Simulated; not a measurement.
# Charge state −1 of Sr_Hf in HfO2 (P2_1/c), part 2 of 2

Aim: the structure, spin and electronic states of Sr_Hf in HfO2 (P2_1/c) with charge −1. The model is a cell of 96 host atoms with 1 Hf taken out and 1 Sr put in.

Plane-wave PAW DFT, r2SCAN; relaxation and single points of a defect supercell at fixed charge in a uniform background.

So far: The starting structure; Relaxation, r2SCAN.

**3. Single point**

Level of this step: plane-wave PAW DFT, r2SCAN; single point of a charged defect supercell on the structure relaxed with r2SCAN; PAW set soft_1.

The relaxed structure is kept and the sampling changed to a 2×2×2 shifted mesh. This run also reports how far each state near the gap is spread, and the spin density at the nuclei.

The sampling is now a 2×2×2 shifted mesh.

qm1_M1.point/input.yaml reads:

```yaml
crystal:
  checkpoint: "../qm1_M1.relax.run"
  host: checkpoint
total_charge: -1
basis:
  ecutwfc: 500
  xc_grid: 2
hamiltonian:
  xc: r2scan
  pseudopotentials: { kind: paw, paw: { folder: soft_1 } }
kpoints:
  mp_grid: { grid: [2, 2, 2], shift: [0.5, 0.5, 0.5] }
magnetization:
  spin_polarized: true
  initial_magnetization: 1
  spin_locking: { lock_magnetization: hard }
scf:
  occupations: { method: fermi_dirac, width: 0.01 }
  max_iter: 60
output:
  forces: true
  eigenvalues: true
  charged_corrections:
    epsilon: [[5.04, 0.0, 0.14], [0.0, 5.07, 0.0], [0.14, 0.0, 4.75]]
    static_epsilon: [[20.65, 0.0, 1.35], [0.0, 18.84, 0.0], [1.35, 0.0, 15.26]]
    defect_position: [0.638089, 0.520914, 0.604131]
  eigenstates: { localisation: true }
  populations: true
  efg: {}
  band_densities: [{ bands: [v1, v1] }, { bands: [c1, c1] }]
  write_density: true
  write_potential: true
  volumetric_format: npy
  elf: true
checkpoint:
  read: "../qm1_M1.relax.run"
  write: "../qm1_M1.point.run"
  compress: false
  write_wavefunctions: false
  write_every: 100000
```

Launch:

```console
> dft run input.yaml --threads 5 --pin off --max-ram 37683MiB --backend cuda --events-out ev --progress --plain --runs-dir out
```

Numbers of over 12 decimals in the logs are rounded to 6 here.

What it wrote:

```text
[...]
crystal.checkpoint: the structure is that of <dir>, a `relax` run, at its step 8: its result, under r2scan at a charge of -1 e; 96 atoms read, 0 with a starting moment; crystal.structure_sha256 for this input is
Sr, Hf: output.efg is read without spin–orbit coupling, which moves field gradients at and beside such atoms by some per cent and up to a factor of two; PAW files take it under magnetization.noncollinear and magnetization.spin_orbit
[...]
concurrent solve slots: 4 of 5 are kept, ahead of what memory takes: no pass of the eigensolver takes more rounds on 4
[...]
GPU FFT provider: cuFFT
GPU libraries: cuBLAS 13.8.2, cuFFT 12.4.0, cuSOLVER 12.3.4
Crystal: 96 atoms, lattice volume = 1107.655 Å³
Basis set: ecut = 500 eV, 28081 PW (Γ), exchange–correlation on 150×160×160 points (8 copies of the dense FFT grid, shifted against one another)
Bands: 722, of which v1, the nominal top of the filled ones, is band 601 counted from 1 (600 counted from 0)
Symmetry: 1 space group operations
[...]
k-points: 4 of 8 (time reversal used)
[...]
Stability of the state it starts from, as read at its close in the collinear treatment: not read, because the mixer in use, unlike msr1, does not test its closes by its own steps (another_mixer); its run was given moments
Starting moments: Σ|m| = 1 μB on 96 of 96 sites; this step starts from the density that it was given
[...]
GPU buffer pool allocated for 480000 grid points (all kernels)
[...]
SCF iter   6: F=-527869.565399 eV  HF=-527869.565399 eV  |F-HF|=1.05e-9  |Δ(HF+E_count)|=   6.52e-9  Δρ=1.17e-6 (↑1.14e-6 ↓1.17e-6)  dr2=4.02e-8  dr2_τ=5.95e-10  dr2_m=1.35e-10  M=1.000 μB ∫|m|=1.179 μB  ethr=7.08e-12  ⟨swp⟩=8.0  Hψ=34717  notcnv=0
SCF 1 converged in 6 iterations: F = -527869.565399 eV  dr2 = 4.02e-8
[...]
some or all of what a close reads of its open shells is tried by no SCF: some or all of their fillings by name were not asked, since the model of its bands would take too long in so large a cell. [...]
this state was not tested for a lower state beside it, because the mixer in use, unlike msr1, does not test its closes by its own steps (another_mixer; see scf.mixing.algorithm and scf.lower_state_search)
SCF converged after 6 iterations
Magnetization: 1.0000 μB (601.0000 up, 600.0000 down)
Absolute magnetization: 1.1817 μB (∫|ρ↑−ρ↓|, with the PAW one-centre terms)
[...]
Per-site moments (μB) at R_I (Å): [(0.00242016, 0.838028), (-0.0039663, 0.815427), (-1.9363945589909173e-5, 0.842466), [... 93 left out ...]
Free energy (F): -527869.565399 eV
[...]
Internal energy: -527869.565399 eV  (E = F + TS)
E sigma→0 (E₀):  -527869.565399 eV
Fermi energy:    12.875643 (↑ 14.822730, ↓ 12.873615) eV
[...]
--- Forces (eV/Å), atoms counted from 1 ---
  atom   1  Hf     0.01577742     0.00156503    -0.00833419
  atom   2  Hf     0.00589386    -0.00303729     0.01226178
  [... 19 atoms left out ...]
  atom  22  O      0.00421202    -0.00713288    -0.00837851
  [... 30 atoms left out ...]
  atom  53  O      0.00752237     0.00010239    -0.00709309
  [... 14 atoms left out ...]
  atom  68  O      0.00073008    -0.01141211     0.00900792
  [... 4 atoms left out ...]
  atom  73  Hf     0.01509544    -0.01110110     0.00367742
  [... 10 atoms left out ...]
  atom  84  O     -0.00386493     0.00194810     0.00565730
  [... 2 atoms left out ...]
  atom  87  Hf    -0.00832062    -0.00657830    -0.00427537
  atom  88  Sr     0.00273976     0.00437285     0.00723967
  [... 1 atom left out ...]
  atom  90  O      0.00307537     0.00105541     0.00076815
  atom  91  O     -0.00431447    -0.00247417     0.00180723
  [... 1 atom left out ...]
  atom  93  O      0.00202412     0.00348061     0.00632291
  [... 3 atoms left out ...]
  max |Σ_I F_I| component: 1.13e-3 eV/Å
--- PAW observables at the nuclei: V_zz in 10²¹ V/m², potentials from the cell's mean, atoms counted from 1 ---
  [... 42 lines on atoms farther from the defect left out ...]
  atom  22  O  V_zz =   +12.711910   η = 0.3378   by run symmetry: allowed
            electrostatic potential = -629.358390 V   contact ρ = 2157.780449 e/Å³   contact ρ_s (e/Å³): all electrons +0.688725, valence +1.577376
  [... 60 lines on atoms farther from the defect left out ...]
  atom  53  O  V_zz =    -1.614539   η = 0.6345   by run symmetry: allowed
[...]
atom  68  O  V_zz =    -3.281688   η = 0.1431   by run symmetry: allowed
[...]
atom  73  Hf V_zz =   +17.967978   η = 0.1248   by run symmetry: allowed
[...]
atom  84  O  V_zz =    -2.311113   η = 0.9293   by run symmetry: allowed
[...]
atom  87  Hf V_zz =    -8.232150   η = 0.5249   by run symmetry: allowed
[...]
atom  88  Sr V_zz =    +9.713779   η = 0.9569   by run symmetry: allowed
[...]
atom  90  O  V_zz =    -3.486447   η = 0.2414   by run symmetry: allowed
[...]
atom  91  O  V_zz =    -1.798732   η = 0.1735   by run symmetry: allowed
[...]
atom  93  O  V_zz =    -1.810966   η = 0.7630   by run symmetry: allowed
[...]
F Makov-Payne    = n/a  (the rows are of the electrons' constant alone; dft place-levels tells what screens the charge)
[...]
--- Band table (eV; the first three rows and the last of 8) ---
[...]
[... further k-points left out ...]
--- Löwdin populations: 96 sites ---
  site symbol       q [e]    m [muB]
     0     Hf     24.5154     0.0009
     1     Hf     24.5545    -0.0240
  [... 19 atoms left out ...]
    21      O      6.6149     0.5313
  [... 30 atoms left out ...]
    52      O      6.7811     0.0006
  [... 14 atoms left out ...]
    67      O      6.7982     0.0002
  [... 4 atoms left out ...]
    72     Hf     24.5302    -0.0005
  [... 10 atoms left out ...]
    83      O      6.7503     0.0072
  [... 2 atoms left out ...]
    86     Hf     24.5025    -0.0002
    87     Sr      8.2182     0.0103
  [... 1 atom left out ...]
    89      O      6.7835     0.0053
    90      O      6.7851     0.0106
  [... 1 atom left out ...]
    92      O      6.7858     0.0014
  [... 3 atoms left out ...]
  spilling = 0.002867 (of n_electrons = 1201.000000)
--- Band densities, each state counted as filled ---
  window                                       electrons  max residual (eV)  cut levels
  bands: [v1, v1]                    1.000000 + 1.000000             2.1e-4           0
  bands: [c1, c1]                    1.000000 + 1.000000             3.8e-5           0
```

The job ended after 48 s (1 × NVIDIA H100 80GB HBM3 with 5 threads of AMD EPYC 7R13 (Zen 3), shared host; peak memory 5.2 GiB).

Under r2SCAN at a 2×2×2 shifted mesh the largest force component on this structure is 0.02 eV/Å.

From eigenstates.tsv, first k-point; energies on the run's zero. The participation number counts the atoms that a state is spread over, of 96; bands count from 0.

| spin | band | energy (eV) | occupation | participation | largest share on | share |
| --- | --- | --- | --- | --- | --- | --- |
| down | 594 | 12.117 | 1.00 | 41.1 | O95 | 0.05 |
| down | 595 | 12.130 | 1.00 | 41.7 | O47 | 0.07 |
| down | 596 | 12.207 | 1.00 | 22.3 | O93 | 0.11 |
| down | 597 | 12.255 | 1.00 | 21.9 | O93 | 0.14 |
| down | 598 | 12.365 | 1.00 | 26.0 | O93 | 0.09 |
| down | 599 | 12.411 | 1.00 | 31.6 | O71 | 0.07 |
| down | 600 | 13.330 | 0.00 | 3.1 | O22 | 0.45 |
| down | 601 | 17.289 | 0.00 | 55.4 | Hf28 | 0.04 |
| down | 602 | 17.380 | 0.00 | 52.7 | Hf74 | 0.05 |
| down | 603 | 17.527 | 0.00 | 54.3 | Hf4 | 0.05 |
| down | 604 | 17.607 | 0.00 | 48.8 | Hf3 | 0.05 |
| up | 595 | 12.108 | 1.00 | 40.8 | O95 | 0.05 |
| up | 596 | 12.135 | 1.00 | 43.6 | O47 | 0.07 |
| up | 597 | 12.201 | 1.00 | 22.8 | O93 | 0.11 |
| up | 598 | 12.251 | 1.00 | 21.2 | O93 | 0.14 |
| up | 599 | 12.360 | 1.00 | 27.5 | O93 | 0.09 |
| up | 600 | 12.408 | 1.00 | 33.1 | O71 | 0.07 |
| up | 601 | 17.287 | 0.00 | 55.7 | Hf28 | 0.04 |
| up | 602 | 17.376 | 0.00 | 52.9 | Hf74 | 0.05 |
| up | 603 | 17.524 | 0.00 | 54.2 | Hf4 | 0.05 |
| up | 604 | 17.606 | 0.00 | 48.6 | Hf3 | 0.06 |
| up | 605 | 17.663 | 0.00 | 55.6 | Hf16 | 0.04 |

Under r2SCAN at the first k-point of a 2×2×2 shifted mesh, the highest filled state is spin down, spread over 32 of 96 atoms, and the lowest empty one, 0.92 eV above it, is spin down, spread over 3 of 96 atoms.

Valence electrons by atom (Löwdin), nearest atoms first, with the excess over far atoms of the same element, which can also hold differences between inequivalent host sites (the log counts sites from 0):

| atom | distance from the centre (Å) | electrons | excess |
| --- | --- | --- | --- |
| Sr88 | 0.18 | 8.218 | - |
| O93 | 2.23 | 6.786 | 0.079 |
| O91 | 2.31 | 6.785 | 0.078 |
| O84 | 2.37 | 6.750 | 0.043 |
| O90 | 2.39 | 6.784 | 0.076 |
| O68 | 2.40 | 6.798 | 0.091 |
| O53 | 2.43 | 6.781 | 0.074 |
| O22 | 2.50 | 6.615 | -0.092 |

The largest moments in the atoms' spheres: O22 0.47, O5 0.38, O59 0.02, Sr88 0.01, O70 0.01, O91 0.01 μB.

Contact couplings A = (2/3) μ0 ge μB gN μN ρs / (2S h), for each element's most abundant magnetic isotope:

| atom | isotope | distance from the centre (Å) | contact spin density (e/Å³) | A (MHz) |
| --- | --- | --- | --- | --- |
| O5 | 17O | 4.55 | 0.865 | -77.7 |
| O22 | 17O | 2.50 | 0.689 | -61.9 |
| Hf15 | 177Hf | 4.05 | -0.737 | -19.8 |
| Sr88 | 87Sr | 0.18 | 0.674 | -19.4 |
| Hf2 | 177Hf | 3.41 | -0.690 | -18.6 |
| Hf40 | 177Hf | 5.08 | -0.270 | -7.2 |
| Hf51 | 177Hf | 6.24 | 0.115 | 3.1 |
| O59 | 17O | 5.19 | 0.0326 | -2.9 |
| Hf1 | 177Hf | 6.20 | 0.100 | 2.7 |
| O91 | 17O | 2.31 | 0.0203 | -1.8 |

Spin density in the ab plane at fractional z = 0.604, through the centre, with atoms of Hf and O and Sr within 0.45 Å of it.

Values in e/Å³, 13 rows by 16 columns, each cell a mean:
```
0.00 0.00 0.00 0.00 0.00 0.00 0.00 0.00 0.00 0.00 0.00 0.00 0.00 0.00 0.00 0.00
0.00 0.00 0.00 0.00 0.00 0.00 0.00 0.00 0.00 0.00 0.00 0.00 0.00 0.00 0.00 0.00
0.00 0.00 0.00 0.00 0.00 0.00 0.00 0.00 0.00 0.00 0.00 0.00 0.00 0.00 0.00 0.00
0.00 0.00 0.00 0.00 0.00 0.00 0.00 0.00 0.00 0.00 0.00 0.00 0.00 0.00 0.00 0.00
0.00 0.00 0.00 0.00 0.00 0.00 0.00 0.00 0.00 0.00 0.00 0.00 0.00 0.00 0.00 0.00
0.00 0.00 0.00 0.00 0.00 0.00 0.00 0.00 0.00 0.00 0.01 0.01 0.00 0.00 0.00 0.00
0.00 0.00 0.00 0.00 0.00 0.00 0.01 0.07 0.01 0.01 0.01 0.01 0.00 0.00 0.00 0.00
0.00 0.00 0.00 0.00 0.00 0.03 0.12 0.35 0.05 0.00 0.00 0.00 0.00 0.00 0.00 0.01
0.00 0.00 0.00 0.00 0.00 0.00 0.00 0.01 0.01 0.00 0.00 0.00 0.00 0.00 0.00 0.00
0.00 0.00 0.00 0.00 0.00 0.00 0.00 0.00 0.00 0.00 0.00 0.00 0.00 0.00 0.00 0.00
0.00 0.00 0.00 0.00 0.00 0.00 0.00 0.00 0.00 0.00 0.00 0.00 0.00 0.00 0.00 0.00
0.00 0.00 0.00 0.00 0.00 0.00 0.00 0.00 0.00 0.00 0.00 0.00 0.00 0.00 0.00 0.00
0.00 0.00 0.00 0.00 0.00 0.00 0.00 0.00 0.00 0.00 0.00 0.00 0.00 0.00 0.00 0.00
```
Columns run along a (10.2 Å), rows up along b (10.4 Å). Atoms in or near the plane, at fractional coordinates: Hf at (0.13, 0.02), O at (0.41, 0.42), Hf at (0.36, 0.77), Hf at (0.14, 0.52), O at (0.46, 0.93), Hf at (0.64, 0.02), O at (0.97, 0.42), Hf at (0.86, 0.76), Sr at (0.63, 0.51), O at (0.96, 0.91).

Electrostatic potential energy in the ab plane at fractional z = 0.604, through the centre, with atoms of Hf and O and Sr within 0.45 Å of it. With pseudopotentials it is smooth inside the atoms' cores, unlike the true potential.

Ten even steps from '0' (-21 eV) to '9' (19 eV), each cell a mean:
```
65100047899941264100258999964
17643578899710057544688999600
38888888877741389888888888610
89999998643467899999987544666
99999987400037999999985200268
99999986300026999999974000158
99999987521257889999985200268
77999888766678889999988655689
88876788888999999888899888899
97521258999999987545789999999
85112026899999973000379999999
85024116899999860000168999999
56300147899646872000378999963
06754578997101786434789999710
28988889887213898878898877720
89999998765568999999998643566
99999987411257999999986200158
99999986300037999999985100047
99999987410147889999986310258
88999988754578867999988765688
88877788888899988777888888999
87522468999999986322478999999
85111037899999973011158999999
84024026899999872033047999999
```
Columns run along a (10.2 Å; values clipped at the 3rd and 97th percentile), rows up along b (10.4 Å). Atoms in or near the plane, at fractional coordinates: Hf at (0.13, 0.02), O at (0.41, 0.42), Hf at (0.36, 0.77), Hf at (0.14, 0.52), O at (0.46, 0.93), Hf at (0.64, 0.02), O at (0.97, 0.42), Hf at (0.86, 0.76), Sr at (0.63, 0.51), O at (0.96, 0.91).

ELF in the ab plane at fractional z = 0.604, through the centre, with atoms of Hf and O and Sr within 0.45 Å of it. It is the smooth field of the valence electrons, not physical close to the nuclei.

Ten even steps from '0' (0.01) to '9' (0.85), each cell a mean:
```
83699830003899963799610003799
96234200003896894233100005987
98200001001589984000011003898
75100000134335641000011133368
10000000489841100000002688522
22200001589951355300003899720
88730000257623898620001588514
99851012211115998610011122127
88521013442014774210013321027
43256521331001113677301331003
01699961000000038979830110000
32799971002564059505960000355
94489840027998338868940004799
98223200038988615998400005987
98400000026999720231001002798
75100000012466410000011133358
20000000267521000000001588621
12100001589841355300001799840
77630000368732798720000377623
99851012222215999730012221127
88520014541004787410025541027
43245312442001332365213541003
02799841110001103899721220000
23899961000367625999830000245
```
Columns run along a (10.2 Å), rows up along b (10.4 Å). Atoms in or near the plane, at fractional coordinates: Hf at (0.13, 0.02), O at (0.41, 0.42), Hf at (0.36, 0.77), Hf at (0.14, 0.52), O at (0.46, 0.93), Hf at (0.64, 0.02), O at (0.97, 0.42), Hf at (0.86, 0.76), Sr at (0.63, 0.51), O at (0.96, 0.91).

From the caveats of place-levels on the r2SCAN run of this state at a 2×2×2 shifted mesh, each cut to its opening words:

- charge −1 (1 μB): it parts from the run at its places by a charge that spreads by about 4 Å along one vector (1.8 Å or more is wide), by its potential at epsilon [[5.04, 0, [...]
- charge −1 (1 μB): its displacements don't fall off away from the defect: farther atoms stand 0.031 Å off the host's places
- charge −1 (1 μB): flagged: stability check not made

**4. Results**

| Property | Result |
| --- | --- |
| charge | −1 |
| total moment | 1.00 μB, locked in the input |
| energy gained in the first finished relaxation of this state as set up | 5.92 eV, from the randomly displaced start |
| largest displacement from the ideal sites | 0.51 Å |
| neighbours of Sr88 | O 2.28, O 2.32, O 2.35, O 2.41, O 2.42, O 2.47, O 2.48 Å |
| correction by place-levels, image charge and alignment (r2SCAN) | 0.20 eV |
| move of Sr88 off its site | 0.18 Å |
| highest filled state at the first k-point | spin down, spread over 32 of 96 atoms |
| lowest empty state at the first k-point | 0.92 eV above it, spin down, spread over 3 of 96 atoms |
| largest moment in an atom's sphere | 0.47 μB on O22 |
| largest contact hyperfine coupling | -78 MHz (17O, O5) |

In words: At charge −1 the cell relaxes by 5.92 eV from its start (a figure that depends in part on that start) in its first finished relaxation; after the last one (r2SCAN) atoms stand up to 0.51 Å from the ideal sites; at the first k-point the highest filled state is spread over 32 of 96 atoms and the lowest empty one lies 0.92 eV above it. place-levels (r2SCAN) holds charge −1 at 1 μB, and puts (0/−1) at 0.10 eV and (−1/−2) at 0.47 eV above the valence top, with a gap of 4.60 eV. The energy fell by 5.924 eV from the randomly displaced start; against the sites as typed, O22 ends farthest off, by 0.51 Å, once the mean shift is taken out. Against a neutral run at the same places, place-levels reads the difference in charge as wide (3.96 Å where it is widest against the cell, wide from 1.81 Å); the carrier so read can be that of either run. Limits: r2SCAN makes the gap too small and tends to spread out bound carriers; spin–orbit coupling, which can matter with heavy atoms, is left out.

[Logs are printed without paths, hosts, clocks, repeated set-up lines and the standing remarks that a program may print on its own settings, such as how far it seeks lower states.]

[Hosts, paths, dates, database ids (printed as entryN), source tags and the programs' standing remarks are cut or masked in the printed files.]

[A defect's name tells the site on which it was built; relaxed atoms can leave that site.]

[For some hosts the program warned that the k-mesh of the response run may be too coarse for force constants and the static dielectric constant; such warnings are not shown here.]
